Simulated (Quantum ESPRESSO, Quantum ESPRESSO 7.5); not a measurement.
# Au(100): thickness series by an ASE script

How thick must a slab of Au(100) be?

Calculated with Quantum ESPRESSO 7.5; plane-wave DFT, PBE, GBRV ultrasoft pseudopotentials.

**What experiment says.**

For Au (clean (100) face, which reconstructs), “Properties of real metallic surfaces: Effects of density functional semilocality and van der Waals nonlocality” (2017, arxiv:1702.08515) quotes earlier work: work function (clean (100) face, which reconstructs) 5.22 eV.

### Step 1. Set-up

The cell holds 8 atoms: 8 Au. Cell: a = 2.885 Å, b = 2.885 Å, c = 29.280 Å, α = 90.0°, β = 90.0°, γ = 90.0°. It derives from Au. Vacuum lies along c.

As a file:

```xyz
8
Lattice="2.8850 0.0000 0.0000 0.0000 2.8850 0.0000 0.0000 0.0000 29.2800" Properties=species:S:1:pos:R:3
Au    1.4425    1.4425    7.5000
Au    0.0000    0.0000    9.5400
Au    1.4425    1.4425   11.5800
Au    0.0000    0.0000   13.6200
Au    1.4425    1.4425   15.6600
Au    0.0000    0.0000   17.7000
Au    1.4425    1.4425   19.7400
Au    0.0000    0.0000   21.7800
```

### Step 2. Running the series

ASE writes the inputs, starts pw.x and reads the results. Under ESM bc1 the zero of energy of a symmetric slab is the vacuum, so the work function is minus the Fermi level.

File run.py:

```python
import json
import numpy as np
from ase.build import fcc100
from ase.calculators.espresso import Espresso, EspressoProfile

profile = EspressoProfile(command='mpirun -n 4 pw.x -nk 4', pseudo_dir='../pseudo')
pseudopotentials = {'Au': 'au_pbe_v1.uspp.F.UPF'}
system = {'ecutwfc': 40, 'ecutrho': 200, 'occupations': 'smearing', 'smearing': 'mv', 'degauss': 0.02}


def calculator(name, kpts, **extra):
    data = dict(control=dict(tprnfor=True, verbosity='high', disk_io='none'),
                system=system | extra,
                electrons=dict(conv_thr=1e-07, mixing_beta=0.4, mixing_mode='local-TF',
                               electron_maxstep=100))
    return Espresso(profile=profile, directory=name, pseudopotentials=pseudopotentials, kpts=kpts, input_data=data)


def centre(atoms):
    z = atoms.positions[:, 2]
    atoms.positions[:, 2] -= (z.max() + z.min()) / 2  # ESM wants the slab about z = 0
    return atoms


rows = []
for n in [3, 4, 5, 6, 7, 8]:
    slab = centre(fcc100('Au', size=(1, 1, n), a=4.08, vacuum=7.5, periodic=True))
    slab.set_initial_magnetic_moments([0.0] * n)
    slab.calc = calculator(f'n{n}', (10, 10, 1), assume_isolated='esm', esm_bc='bc1')
    energy = slab.get_potential_energy()
    work = -slab.calc.get_fermi_level()
    force = slab.get_forces()[-1, 2]
    rows.append([n, energy, work, force])
    print(f'{n} layers: E = {energy:.5f} eV, work function {work:.3f} eV, force on the top atom {force:+.3f} eV/A')

n, energy = np.array(rows)[:, :2].T
slope, offset = np.polyfit(n[1:], energy[1:], 1)
area = np.linalg.norm(np.cross(*slab.cell[:2]))
gamma = offset / (2 * area) * 16.0218
print(f'bulk energy from the slope {slope:.5f} eV an atom; unrelaxed surface energy {gamma:.3f} J/m^2')
json.dump(dict(rows=rows, slope=slope, gamma=gamma), open('result.json', 'w'))
```

On the command line:

```console
> OMP_NUM_THREADS=1 python run.py
```

The log of the run:

```text
3 layers: E = -4692.57099 eV, work function 5.087 eV, force on the top atom +0.355 eV/A
4 layers: E = -6257.02835 eV, work function 5.031 eV, force on the top atom +0.311 eV/A
5 layers: E = -7821.50556 eV, work function 4.988 eV, force on the top atom +0.294 eV/A
6 layers: E = -9385.95433 eV, work function 5.071 eV, force on the top atom +0.312 eV/A
7 layers: E = -10950.45703 eV, work function 5.097 eV, force on the top atom +0.340 eV/A
8 layers: E = -12514.88471 eV, work function 5.053 eV, force on the top atom +0.343 eV/A
bulk energy from the slope -1564.46642 eV an atom; unrelaxed surface energy 0.801 J/m^2
```

Elapsed: 17 min, on 4 MPI ranks of Arm Neoverse N1, shared host; peak memory 1.1 GiB.

The input that ASE wrote for the first run, and its log:

```
&CONTROL
   verbosity        = 'high'
   tprnfor          = .true.
   disk_io          = 'none'
   pseudo_dir       = '../pseudo'
/
&SYSTEM
   ecutwfc          = 40
   ecutrho          = 200
   occupations      = 'smearing'
   degauss          = 0.02
   smearing         = 'mv'
   assume_isolated  = 'esm'
   esm_bc           = 'bc1'
   ntyp             = 1
   nat              = 3
   ibrav            = 0
/
&ELECTRONS
   electron_maxstep = 100
   conv_thr         = 1e-07
   mixing_mode      = 'local-TF'
   mixing_beta      = 0.4
/
&IONS
/
&CELL
/
&FCP
/
&RISM
/
ATOMIC_SPECIES
Au 196.966569 au_pbe_v1.uspp.F.UPF

K_POINTS automatic
10 10 1  0 0 0

CELL_PARAMETERS angstrom
2.88499566724111 0.00000000000000 0.00000000000000
0.00000000000000 2.88499566724111 0.00000000000000
0.00000000000000 0.00000000000000 19.08000000000000

ATOMIC_POSITIONS angstrom
Au 0.0000000000 0.0000000000 -2.0400000000  
Au 1.4424978336 1.4424978336 0.0000000000  
Au 0.0000000000 0.0000000000 2.0400000000
```

```text
Program PWSCF v.7.5 starts
[citation notice left out]

     Parallel version (MPI & OpenMP), running on       4 processor cores
     Number of MPI processes:                 4
     Threads/MPI process:                     1

     MPI processes distributed on     1 nodes
[... 1 line left out ...]

Warning: card &CELL ignored
Warning: card &FCP ignored
Warning: card &RISM ignored

     Current dimensions of program PWSCF are:
     Max number of different atomic species (ntypx) = 10
     Max number of k-points (npk) =  40000
     Max angular momentum in pseudopotentials (lmaxx) =  4
     Message from routine setup:
     using ibrav=0 with symmetry is DISCOURAGED, use correct ibrav instead

     K-points division:     npool     =       4
     Subspace diagonalization in iterative solution of the eigenvalue problem:
     a serial algorithm will be used

     G-vector sticks info
     --------------------
     sticks:   dense  smooth     PW     G-vecs:    dense   smooth      PW
     Sum         481     373    121                51331    36613    6601

     Using Slab Decomposition

     bravais-lattice index     =            0
     lattice parameter (alat)  =       5.4519  a.u.
     unit-cell volume          =    1071.6804 (a.u.)^3
     number of atoms/cell      =            3
     number of atomic types    =            1
     number of electrons       =        33.00
     number of Kohn-Sham states=           21
     kinetic-energy cutoff     =      40.0000  Ry
     charge density cutoff     =     200.0000  Ry
     scf convergence threshold =      1.0E-07
     mixing beta               =       0.4000
     number of iterations used =            8  local-TF  mixing
     Exchange-correlation= SLA  PW   PBE  PBE
                           (   1   4   3   4   0   0   0)

     Effective Screening Medium Method
     =================================
     Boundary Conditions: Vacuum-Slab-Vacuum
     total charge in unit cell        =   0.0000
     grid points for fit at edges     =        4

[... 10 lines left out ...]
     PseudoPot. # 1 for Au read from file:
     ../pseudo/au_pbe_v1.uspp.F.UPF
     Pseudo is Ultrasoft + core correction, Zval = 11.0
     Generated by new atomic code, or converted to UPF format
     Using radial grid of  985 points,  7 beta functions with:
                l(1) =   0
                l(2) =   0
                l(3) =   1
                l(4) =   1
                l(5) =   2
                l(6) =   2
                l(7) =   3
     Q(r) pseudized with  6 coefficients,  rinner =    1.900   1.900   1.900
                                                       1.900   1.900   1.900
                                                       1.900

     atomic species   valence    mass     pseudopotential
     Au               11.00   196.96657     Au( 1.00)

     16 Sym. Ops., with inversion, found

[... 519 lines left out ...]

   -13.9235 -11.7086 -11.6145 -11.4163 -10.4187  -9.8491  -9.2013  -9.2013
    -8.5705  -8.3726  -7.9528  -7.9026  -7.9026  -7.2366  -6.9893  -6.9338
    -6.9338  -6.1365  -3.7195  -1.0240  -0.2518

     occupation numbers
     1.0000   1.0000   1.0000   1.0000   1.0000   1.0000   1.0000   1.0000
     1.0000   1.0000   1.0000   1.0000   1.0000   1.0000   1.0000   1.0000
     1.0000   1.0000   0.0000   0.0000   0.0000

[... 160 lines left out ...]

     the Fermi energy is    -5.0868 ev

!    total energy              =    -344.89763632 Ry
     estimated scf accuracy    <       0.00000003 Ry
     smearing contrib. (-TS)   =      -0.00062598 Ry
     internal energy E=F+TS    =    -344.89701033 Ry

     The total energy is F=E-TS. E is the sum of the following terms:
     one-electron contribution =    1754.59992374 Ry
     hartree contribution      =    -860.65091607 Ry
     xc contribution           =    -186.62863702 Ry
     ewald contribution        =   -1052.21738098 Ry

     convergence has been achieved in  16 iterations

     negative rho (up, down):  7.091E-05 0.000E+00

     Forces acting on atoms (cartesian axes, Ry/au):

     atom    1 type  1   force =     0.00000000    0.00000000   -0.01380784
     atom    2 type  1   force =     0.00000000    0.00000000    0.00000000
     atom    3 type  1   force =     0.00000000    0.00000000    0.01380784
     The non-local contrib.  to forces
     atom    1 type  1   force =     0.00000000    0.00000000    0.03313790
     atom    2 type  1   force =     0.00000000    0.00000000    0.00000000
     atom    3 type  1   force =     0.00000000    0.00000000   -0.03313790
     The ionic contribution  to forces
     atom    1 type  1   force =    -0.00000000   -0.00000000 -100.32794736
     atom    2 type  1   force =     0.00000000    0.00000000   -0.00000000
     atom    3 type  1   force =    -0.00000000   -0.00000000  100.32794736
     The local contribution  to forces
     atom    1 type  1   force =    -0.00000000   -0.00000000  100.25164804
     atom    2 type  1   force =     0.00000000    0.00000000   -0.00000036
     atom    3 type  1   force =    -0.00000000    0.00000000 -100.25164876
     The core correction contribution to forces
     atom    1 type  1   force =    -0.00000000   -0.00000000    0.03018276
     atom    2 type  1   force =     0.00000000    0.00000000    0.00000000
     atom    3 type  1   force =    -0.00000000   -0.00000000   -0.03018276
     The Hubbard contrib.    to forces
     atom    1 type  1   force =     0.00000000    0.00000000    0.00000000
     atom    2 type  1   force =     0.00000000    0.00000000    0.00000000
     atom    3 type  1   force =     0.00000000    0.00000000    0.00000000
     The SCF correction term to forces
     atom    1 type  1   force =    -0.00000000    0.00000000   -0.00082955
     atom    2 type  1   force =     0.00000000   -0.00000000    0.00000000
     atom    3 type  1   force =     0.00000000   -0.00000000    0.00082955

     Total force =     0.019527     Total SCF correction =     0.001173
     Message from routine punch:
     Nothing written, as per user request (disk_io='none')

[... 1 line left out ...]

[... 1 line left out ...]

[... 1 line left out ...]

[... 3 lines left out ...]

[... 1 line left out ...]

[... 2 lines left out ...]

[... 1 line left out ...]

[... 1 line left out ...]

=------------------------------------------------------------------------------=
   JOB DONE.
=------------------------------------------------------------------------------=
```

Numbers from this step:

```
surface energy                     : 0.8013 J/m²
work function of the thickest slab : 5.053 eV
```

Table of work function by layers:

```tsv
layers	work function (eV)
3.00	5.09
4.00	5.03
5.00	4.99
6.00	5.07
7.00	5.10
8.00	5.05
```

Table of force on the top atom along the normal by layers:

```tsv
layers	force on the top atom along the normal (eV/Å)
3.00	0.355
4.00	0.311
5.00	0.294
6.00	0.312
7.00	0.340
8.00	0.343
```

The energy less the bulk line's slope by layers:

```tsv
layers	energy less the bulk line's slope (meV)
3.00	828
4.00	837
5.00	827
6.00	844
7.00	808
8.00	847
```

### Step 3. Running the series: PBEsol, GBRV ultrasoft

Level of this step: plane-wave DFT, PBEsol, GBRV ultrasoft pseudopotentials (Quantum ESPRESSO 7.5).

run.py, as its differences from the input of step 2:

```diff
@@ -6,3 +6,3 @@
 profile = EspressoProfile(command='mpirun -n 4 pw.x -nk 4', pseudo_dir='../pseudo')
-pseudopotentials = {'Au': 'au_pbe_v1.uspp.F.UPF'}
+pseudopotentials = {'Au': 'au_pbesol_v1.uspp.F.UPF'}
 system = {'ecutwfc': 40, 'ecutrho': 200, 'occupations': 'smearing', 'smearing': 'mv', 'degauss': 0.02}
```

On the command line:

```console
> OMP_NUM_THREADS=1 python run.py
```

The log of the run:

```text
3 layers: E = -4682.50589 eV, work function 5.224 eV, force on the top atom -0.121 eV/A
4 layers: E = -6243.74862 eV, work function 5.171 eV, force on the top atom -0.144 eV/A
5 layers: E = -7805.01319 eV, work function 5.126 eV, force on the top atom -0.172 eV/A
6 layers: E = -9366.24745 eV, work function 5.206 eV, force on the top atom -0.147 eV/A
7 layers: E = -10927.53464 eV, work function 5.231 eV, force on the top atom -0.132 eV/A
8 layers: E = -12488.74829 eV, work function 5.186 eV, force on the top atom -0.130 eV/A
bulk energy from the slope -1561.25208 eV an atom; unrelaxed surface energy 1.207 J/m^2
```

It took 18 min on 4 MPI ranks; peak memory 1.1 GiB.

This step gave:

| Quantity | Value |
| --- | --- |
| surface energy | 1.207 J/m² |
| work function of the thickest slab | 5.186 eV |

Table of work function by layers:

```tsv
layers	work function (eV)
3.00	5.22
4.00	5.17
5.00	5.13
6.00	5.21
7.00	5.23
8.00	5.19
```

Table of force on the top atom along the normal by layers:

```tsv
layers	force on the top atom along the normal (eV/Å)
3.00	-0.121
4.00	-0.144
5.00	-0.172
6.00	-0.147
7.00	-0.132
8.00	-0.130
```

Table of energy less the bulk line's slope by layers:

```tsv
layers	energy less the bulk line's slope (meV)
3.00	1250
4.00	1260
5.00	1247
6.00	1265
7.00	1230
8.00	1268
```

### Step 4. A check by hand

γ = (E_N − N e_bulk)/(2A). The excess of the thickest slab is 0.847 eV and A = 8.323 Å²: 0.847/(2 × 8.323) × 16.02 = 0.81 J/m² (1 eV/Å² = 16.02 J/m²); the fit's intercept gives 0.80.

### Step 5. What came out

```json
{
  "work function of the thickest slab, PBE, GBRV ultrasoft": "5.05 eV",
  "unrelaxed surface energy, PBE, GBRV ultrasoft": "0.80 J/m²",
  "work function of the thickest slab, PBEsol, GBRV ultrasoft": "5.19 eV",
  "unrelaxed surface energy, PBEsol, GBRV ultrasoft": "1.21 J/m²"
}
```

**Reading.** The thickest slab gives a work function of 5.05 eV and the series an unrelaxed surface energy of 0.80 J/m² (PBE, GBRV ultrasoft). The work function swings by 0.11 eV over 3 to 8 layers and by 0.04 eV over the last step; confined states crossing the Fermi level and the finite mesh both contribute. From 6 layers on it stays within 0.1 eV. The force on the top atom of the thickest slab points outwards (0.34 eV/Å). Experiment, extrapolated from the liquid and averaged over faces, gives a surface energy of 1.50 J/m² (arxiv:0801.1077, 2008); the value here lies under it, as is usual for gradient-corrected functionals. The slabs are cut from the bulk at the tabulated lattice constant and not relaxed; the surface energy comes from a straight line through the energies of all but the thinnest slab. Spin-orbit coupling is left out; depending on the atoms that carry the levels of interest, it can split and shift them by tenths of an eV to an eV or more.

Comparison with the measured values:

```
                                                 quantity  measured        PBE, GBRV     PBEsol, GBRV
work function (clean (100) face, which reconstructs) (eV)      5.22  5.05 (-0.17 eV)  5.19 (-0.03 eV)
```

Measured values from arxiv:1702.08515 (2017).

Verdict: The grades are ours: good and fair within 3 and 7 % for the work function. Other measurements of the same face can differ from the value quoted by 0.1 to 0.2 eV.

[Logs are printed without paths, hosts, clocks, repeated set-up lines and the standing remarks that a program may print on its own settings, such as how far it seeks lower states.]

[Hosts, paths, dates, database ids (printed as entryN), source tags and the programs' standing remarks are cut or masked in the printed files.]

[Maps of the electrostatic potential energy from the unnamed code leave out the sawtooth potential of an applied field or a dipole correction, so their vacuum need not be flat; planar profiles and work functions include it.]
